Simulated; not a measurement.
# V_B-H2 (0) in a 64-atom cell of BP (F-43m), part 2 of 3

How does the lattice of BP (F-43m) respond to V_B-H2 at charge 0, and which states lie at the filling edge? The model is a cell of 64 host atoms with 1 B taken out and 2 H put in.

Plane-wave PAW DFT, LDA; relaxation and single points of a defect supercell.

So far. Step 2 (Geometry, LDA): Neighbours of the added atoms: H64: P8 1.41, H65 1.51, P46 2.17 Å; H65: P31 1.41, H64 1.51, P53 2.17 Å.

### Step 3. Single point

Level of this step: plane-wave PAW DFT, LDA; single point of a neutral defect supercell on the structure relaxed with LDA.

The relaxed structure is kept and the sampling changed to a 2×2×2 shifted mesh. This run also reports how far each state near the gap is spread, and the spin density at the nuclei.

The sampling is now a 2×2×2 shifted mesh.

q0_M1.point/input.yaml reads:

```yaml
crystal:
  checkpoint: "../q0_M1.relax_smeared.run"
  host: checkpoint
basis:
  ecutwfc: 420
  xc_grid: 2
hamiltonian:
  xc: lda
kpoints:
  mp_grid: { grid: [2, 2, 2], shift: [0.5, 0.5, 0.5] }
magnetization:
  spin_polarized: true
  initial_magnetization: 1
  spin_locking: { lock_magnetization: hard }
scf:
  occupations: { method: fermi_dirac, width: 0.01 }
  max_iter: 80
output:
  forces: true
  eigenvalues: true
  charged_corrections:
    epsilon: 9.31
    static_epsilon: 9.42
    defect_position: [0.5, 0.5, 0.5]
  eigenstates: { localisation: true }
  populations: true
  efg: {}
  band_densities: [{ bands: [v1, v1] }, { bands: [c1, c1] }]
  write_density: true
  write_potential: true
  volumetric_format: npy
  elf: true
checkpoint:
  write: "../q0_M1.point.run"
  compress: false
  write_wavefunctions: false
  write_every: 100000
```

Started as:

```
$ dft run input.yaml --threads 4 --pin off --max-ram 9420MiB --backend cpu --events-out ev --progress --plain --runs-dir out
```

Numbers of over 12 decimals in the logs are rounded to 6 here.

The log of the run:

```text
[...]
crystal.checkpoint: the structure is that of <dir>, a `relax` run, at its step 12: its result, under lda at a charge of 0 e; 65 atoms read, 0 with a starting moment; no density is read with it (checkpoint.read); crystal.structure_sha256 for this input is
[...]
Crystal: 65 atoms, lattice volume = 724.535 Å³
Basis set: ecut = 420 eV, 14147 PW (Γ), exchange–correlation on 128×128×128 points (8 copies of the dense FFT grid, shifted against one another)
Bands: 193, of which v1, the nominal top of the filled ones, is band 128 counted from 1 (127 counted from 0)
Symmetry: 1 space group operations
[...]
k-points: 4 of 8 (time reversal used)
[...]
Starting moments: Σ|m| = 1 μB on 65 of 65 sites
[...]
SCF iter   1: F=—  HF=-27956.913315 eV  |F-HF|=—  |Δ(HF+E_count)|=         —  Δρ=4.79e-2 (↑4.77e-2 ↓4.79e-2)  dr2=7.19e1  dr2_m=5.09e-2  M=1.000 μB ∫|m|=1.001 μB  β_m=0.30  ethr=3.10e-3  ⟨swp⟩=6.0  Hψ=7108  notcnv=0  defer=388
[...]
SCF iter   8: F=-27930.602163 eV  HF=-27930.602163 eV  |F-HF|=5.72e-9  |Δ(HF+E_count)|=   1.31e-7  Δρ=1.01e-6 (↑1.00e-6 ↓1.01e-6)  dr2=3.42e-8  dr2_m=1.13e-10  M=1.000 μB ∫|m|=1.016 μB  ethr=3.92e-11  ⟨swp⟩=21.2  Hψ=14308  notcnv=0
SCF 1 converged in 8 iterations: F = -27930.602163 eV  dr2 = 3.42e-8
[...]
SCF converged after 8 iterations
Stability checked in part: among states of this total moment the steps that led to this state did not find it unstable. No probe was made; neither looks for a lower state of another moment (fixed_total_moment; see scf.lower_state_search)
Magnetization: 1.0000 μB (128.0000 up, 127.0000 down)
Absolute magnetization: 1.0172 μB (∫|ρ↑−ρ↓|, with the PAW one-centre terms)
[...]
Per-site moments (μB) at R_I (Å): [(0.00238579, 0.801503), (0.000676187, 0.800318), (0.00139781, 0.800350), [... 62 left out ...]
Free energy (F): -27930.602163 eV
[...]
Internal energy: -27930.602163 eV  (E = F + TS)
E sigma→0 (E₀):  -27930.602163 eV
Fermi energy:    9.674945 (↑ 10.320596, ↓ 9.467713) eV
[...]
--- Forces (eV/Å), atoms counted from 1 ---
  atom   1  B      0.03341104    -0.00006354    -0.00037300
  atom   2  B      0.10613741     0.00635133    -0.00075823
  [... 5 atoms left out ...]
  atom   8  P     -0.22731511    -0.18628105    -0.03060663
  [... 10 atoms left out ...]
  atom  19  B      0.02370276     0.01490663     0.07683214
  [... 7 atoms left out ...]
  atom  27  B      0.02559531    -0.01523183    -0.07758363
  [... 3 atoms left out ...]
  atom  31  P     -0.22937261     0.18681285     0.03111489
  [... 10 atoms left out ...]
  atom  42  B      0.11832103     0.01312065     0.02678051
  [... 3 atoms left out ...]
  atom  46  P     -0.23817288    -0.28223552    -0.25433044
  [... 3 atoms left out ...]
  atom  50  B      0.11953549    -0.01388815    -0.02787851
  [... 2 atoms left out ...]
  atom  53  P     -0.23888293     0.28056188     0.25597204
  [... 10 atoms left out ...]
  atom  64  H      0.34531499     0.24627146    -0.19162229
  atom  65  H      0.34517833    -0.24640199     0.19179419
  max |Σ_I F_I| component: 1.42e-5 eV/Å
--- PAW observables at the nuclei: V_zz in 10²¹ V/m², potentials from the cell's mean, atoms counted from 1 ---
  [... 14 lines on atoms farther from the defect left out ...]
  atom   8  P  V_zz =    +0.699383   η = 0.6911   by run symmetry: allowed
            electrostatic potential = -1496.402567 V   contact ρ = 15875.586017 e/Å³   contact ρ_s (e/Å³): all electrons -0.011721, valence -0.008331
  [... 20 lines on atoms farther from the defect left out ...]
  atom  19  B  V_zz =    +0.146216   η = 0.4524   by run symmetry: allowed
[...]
atom  27  B  V_zz =    +0.146789   η = 0.4491   by run symmetry: allowed
[...]
atom  31  P  V_zz =    +0.700567   η = 0.6923   by run symmetry: allowed
[...]
atom  42  B  V_zz =    +0.163547   η = 0.6497   by run symmetry: allowed
[...]
atom  46  P  V_zz =    -1.899318   η = 0.5797   by run symmetry: allowed
[...]
atom  50  B  V_zz =    +0.163955   η = 0.6475   by run symmetry: allowed
[...]
atom  53  P  V_zz =    -1.898822   η = 0.5801   by run symmetry: allowed
[...]
atom  64  H  V_zz =    +1.614667   η = 0.0785   by run symmetry: allowed
[...]
atom  65  H  V_zz =    +1.614340   η = 0.0787   by run symmetry: allowed
[...]
--- Band table (eV; the first three rows and the last of 8) ---
[...]
[... further k-points left out ...]
--- Löwdin populations: 65 sites ---
  site symbol       q [e]    m [muB]
     0      B      3.7060     0.0037
     1      B      3.7098     0.0014
  [... 5 atoms left out ...]
     7      P      4.2978     0.0106
  [... 10 atoms left out ...]
    18      B      3.7142     0.0128
  [... 7 atoms left out ...]
    26      B      3.7142     0.0128
  [... 3 atoms left out ...]
    30      P      4.2978     0.0106
  [... 10 atoms left out ...]
    41      B      3.7027     0.0206
  [... 3 atoms left out ...]
    45      P      4.5315     0.2682
  [... 3 atoms left out ...]
    49      B      3.7027     0.0206
  [... 2 atoms left out ...]
    52      P      4.5314     0.2682
  [... 10 atoms left out ...]
    63      H      0.9886     0.0020
    64      H      0.9886     0.0020
  spilling = 0.008106 (of n_electrons = 255.000000)
--- Band densities, each state counted as filled ---
  window                                       electrons  max residual (eV)  cut levels
  bands: [v1, v1]                    1.000000 + 1.000000             8.7e-5           0
  bands: [c1, c1]                    1.000000 + 1.000000             1.2e-4           0
```

Wall time 92 s (4 threads of Arm Neoverse V1, shared host); peak memory 2.9 GiB; 6 min of CPU time.

Under LDA at a 2×2×2 shifted mesh the largest force component on this structure is 0.35 eV/Å, so it isn't at rest in these settings.

States next to the filling edge at the first k-point, on the run's own zero (eigenstates.tsv). The participation number counts the atoms that a state is spread over, of 65; bands count from 0.

| spin | band | energy (eV) | occupation | participation | largest share on | share |
| --- | --- | --- | --- | --- | --- | --- |
| down | 121 | 8.026 | 1.00 | 45.2 | B1 | 0.06 |
| down | 122 | 8.072 | 1.00 | 49.0 | B1 | 0.05 |
| down | 123 | 8.229 | 1.00 | 54.7 | B17 | 0.02 |
| down | 124 | 8.633 | 1.00 | 48.2 | P53 | 0.05 |
| down | 125 | 8.706 | 1.00 | 53.4 | P46 | 0.04 |
| down | 126 | 9.280 | 1.00 | 26.4 | P46 | 0.12 |
| down | 127 | 9.904 | 0.00 | 13.3 | P53 | 0.19 |
| down | 128 | 10.967 | 0.00 | 59.9 | P8 | 0.04 |
| down | 129 | 11.025 | 0.00 | 61.0 | B3 | 0.03 |
| down | 130 | 11.041 | 0.00 | 60.9 | B4 | 0.02 |
| down | 131 | 11.471 | 0.00 | 63.6 | P32 | 0.02 |
| up | 122 | 8.046 | 1.00 | 48.2 | B1 | 0.05 |
| up | 123 | 8.212 | 1.00 | 54.8 | B17 | 0.02 |
| up | 124 | 8.570 | 1.00 | 44.7 | P53 | 0.06 |
| up | 125 | 8.667 | 1.00 | 51.9 | P46 | 0.04 |
| up | 126 | 9.171 | 1.00 | 33.5 | P46 | 0.10 |
| up | 127 | 9.694 | 1.00 | 14.9 | P53 | 0.18 |
| up | 128 | 10.952 | 0.00 | 60.0 | P8 | 0.04 |
| up | 129 | 11.013 | 0.00 | 61.2 | B3 | 0.03 |
| up | 130 | 11.028 | 0.00 | 61.0 | B4 | 0.02 |
| up | 131 | 11.456 | 0.00 | 63.6 | P32 | 0.02 |
| up | 132 | 11.553 | 0.00 | 63.0 | P60 | 0.02 |

Valence electrons by atom (Löwdin), nearest atoms first, with the excess over far atoms of the same element, which can also hold differences between inequivalent host sites (the log counts sites from 0):

| atom | distance from the centre (Å) | electrons | excess |
| --- | --- | --- | --- |
| H64 | 0.80 | 0.989 | - |
| H65 | 0.80 | 0.989 | - |
| P46 | 2.05 | 4.531 | 0.310 |
| P53 | 2.05 | 4.531 | 0.310 |
| P8 | 2.12 | 4.298 | 0.076 |
| P31 | 2.12 | 4.298 | 0.076 |
| B42 | 3.16 | 3.703 | -0.008 |
| B50 | 3.17 | 3.703 | -0.008 |

The largest moments in the atoms' spheres: P46 0.08, P53 0.08, B42 0.02, B50 0.02, B33 0.01, P54 0.01 μB.

Isotropic hyperfine couplings from the contact spin densities (Fermi contact term with core polarisation, no dipolar part), the largest:

| atom | isotope | distance from the centre (Å) | contact spin density (e/Å³) | A (MHz) |
| --- | --- | --- | --- | --- |
| P46 | 31P | 2.05 | 0.872 | 234.0 |
| P53 | 31P | 2.05 | 0.872 | 233.9 |
| P54 | 31P | 4.89 | 0.112 | 30.0 |
| P45 | 31P | 4.89 | 0.112 | 30.0 |
| P48 | 31P | 4.91 | 0.0957 | 25.7 |
| P55 | 31P | 4.91 | 0.0957 | 25.7 |
| P56 | 31P | 4.90 | 0.0949 | 25.5 |
| P47 | 31P | 4.90 | 0.0949 | 25.5 |
| P60 | 31P | 3.72 | 0.0364 | 9.8 |
| P38 | 31P | 3.72 | 0.0363 | 9.8 |

Spin density in the bc plane at fractional x = 0.500, through the centre, with atoms of B and H within 0.45 Å of it.

Ten even steps from '0' (-0.02 × 1e-2 e/Å³) to '9' (3.03 × 1e-2 e/Å³), each cell a mean:
```
2310000000000000000000000
2210000000000000000000000
0001211000000000000000000
0002432000000000000000000
0012452000000000000000000
0001231210000000000000000
0000002410000000000000000
0000012100332100000000000
0000000014764210000000000
0000000027974200000000000
0000000036752000000000000
0000000013320012100000000
0000000001100245410000000
0000000000002589510000000
0000000000013688400000000
0000000000012454101100000
0000000000001110024200000
0000000000000000022111000
0000000000000000011353100
0000000000000000001353100
0000000000000000000232100
1000000000000000000011011
1000000000000000000000023
1110000000000000000000022
```
Columns run along b (9.0 Å), rows up along c (9.0 Å). Atoms in or near the plane, at fractional coordinates: B at (0.00, 0.00), B at (0.25, 0.25), B at (0.00, 0.50), B at (0.25, 0.75), B at (0.50, 0.00), B at (0.75, 0.25), B at (0.76, 0.75), H at (0.43, 0.46), H at (0.58, 0.54).

Valence density in the bc plane at fractional x = 0.500, through the centre, with atoms of B and H within 0.45 Å of it. It is the smooth field of the valence electrons, not physical close to the nuclei.

Ten even steps from '_' (0.06 e/Å³) to '@' (0.78 e/Å³), each cell a mean:
```
##%%**--..______..::++%%##%%##==::________::==##@@
##**++--::..__....--++**####**==::........::==**##
----------::::::----====----==------::::----======
....::--==++++++++==::::....::--==++****++==--::..
____..--**%%%%%%**--..______..::==##%%%%%%++::..__
____..--**%%++%%##--..________::==%%##++%%++::____
____..--**%%##%%**--..________..==##%%%%%%++::..__
__..::--++######++--..________::--++####**==--....
::::----==----------::..__..::------------------::
++++==--::......::::::....::++++--......::--==++++
%%%%++--..______....::....==@@##--..____..::==##%%
++%%**--..________::==--::--##++::________..==####
##%%**--..______..==@@##::..::::..________..==##%%
####++--::..__..::==##++::....::....____..::==**##
--====----::::::::----::......::::::::::------==--
....::--==++++====--....____..::--==++++++==--::..
____..--**%%%%%%++--..________::==##%%%%##++::..__
____..--##%%++%%**--..________::==%%****%%++::____
____..--##@@##%%**--..________::++%%%%%%%%++::..__
__..::==**######++--::..__....--==**####**==--....
::------==========----::::::----====----==------::
++++==--::......::--==++++++++==--::....::::==++++
%%%%**--..______..--++%%%%%%##==::..____..::==**%%
++%%**--..______..::**%%++##%%==..________..==####
```
Columns run along b (9.0 Å), rows up along c (9.0 Å). Atoms in or near the plane, at fractional coordinates: B at (0.00, 0.00), B at (0.25, 0.25), B at (0.00, 0.50), B at (0.25, 0.75), B at (0.50, 0.00), B at (0.75, 0.25), B at (0.76, 0.75), H at (0.43, 0.46), H at (0.58, 0.54).

Electrostatic potential energy in the bc plane at fractional x = 0.500, through the centre, with atoms of B and H within 0.45 Å of it. With pseudopotentials it is smooth inside the atoms' cores, unlike the true potential.

Ten even steps from '_' (-44 eV) to '@' (12 eV), each cell a mean:
```
__==%%@@@@@@@@@@@@@@%%==__..**@@@@@@@@@@@@@@@@##::
**%%@@@@@@@@@@@@@@@@@@%%**##%%@@@@@@@@@@@@@@@@%%##
@@@@@@@@@@@@@@@@@@@@@@@@@@@@@@@@@@@@@@@@@@@@@@@@@@
@@@@@@@@@@%%%%%%@@@@@@@@@@@@@@@@@@%%%%%%%%@@@@@@@@
@@@@@@@@%%++--++%%@@@@@@@@@@@@@@@@##--::**%%@@@@@@
@@@@@@@@##..__..##@@@@@@@@@@@@@@@@++____--%%@@@@@@
@@@@@@@@%%::__::##@@@@@@@@@@@@@@@@**....++%%@@@@@@
@@@@@@@@%%##**##%%@@@@@@@@@@@@@@@@%%####%%@@@@@@@@
@@@@@@@@@@@@@@@@@@@@@@@@@@@@@@@@@@@@@@@@@@@@@@@@@@
%%%%@@@@@@@@@@@@@@@@@@@@@@@@%%@@@@@@@@@@@@@@@@@@%%
::**%%@@@@@@@@@@@@@@@@@@@@%%++##@@@@@@@@@@@@@@##==
__::%%@@@@@@@@@@@@@@%%%%@@%%**%%@@@@@@@@@@@@@@**__
__==%%@@@@@@@@@@@@@@++**@@@@@@@@@@@@@@@@@@@@@@##::
**##@@@@@@@@@@@@@@@@##%%@@@@@@@@@@@@@@@@@@@@@@%%##
@@@@@@@@@@@@@@@@@@@@@@@@@@@@@@@@@@@@@@@@@@@@@@@@@@
@@@@@@@@@@%%%%@@@@@@@@@@@@@@@@@@@@@@%%%%@@@@@@@@@@
@@@@@@@@%%++--++%%@@@@@@@@@@@@@@@@##--::##@@@@@@@@
@@@@@@@@##..__::##@@@@@@@@@@@@@@%%==____==%%@@@@@@
@@@@@@@@##::__--##@@@@@@@@@@@@@@@@++....++%%@@@@@@
@@@@@@@@%%**++##%%@@@@@@@@@@@@@@@@%%****%%@@@@@@@@
@@@@@@@@@@@@@@@@@@@@@@@@@@@@@@@@@@@@@@@@@@@@@@@@@@
%%%%@@@@@@@@@@@@@@@@@@%%%%%%@@@@@@@@@@@@@@@@@@@@%%
--**%%@@@@@@@@@@@@@@%%**--==##@@@@@@@@@@@@@@@@%%==
__::%%@@@@@@@@@@@@@@%%::____++@@@@@@@@@@@@@@@@**__
```
Columns run along b (9.0 Å; values clipped at the 3rd and 97th percentile), rows up along c (9.0 Å). Atoms in or near the plane, at fractional coordinates: B at (0.00, 0.00), B at (0.25, 0.25), B at (0.00, 0.50), B at (0.25, 0.75), B at (0.50, 0.00), B at (0.75, 0.25), B at (0.76, 0.75), H at (0.43, 0.46), H at (0.58, 0.54).

(Part 2 of 3 ends here.)

[Logs are printed without paths, hosts, clocks, repeated set-up lines and the standing remarks that a program may print on its own settings, such as how far it seeks lower states.]

[Hosts, paths, dates, database ids (printed as entryN), source tags and the programs' standing remarks are cut or masked in the printed files.]

[A defect's name tells the site on which it was built; relaxed atoms can leave that site.]

[For some hosts the program warned that the k-mesh of the response run may be too coarse for force constants and the static dielectric constant; such warnings are not shown here.]
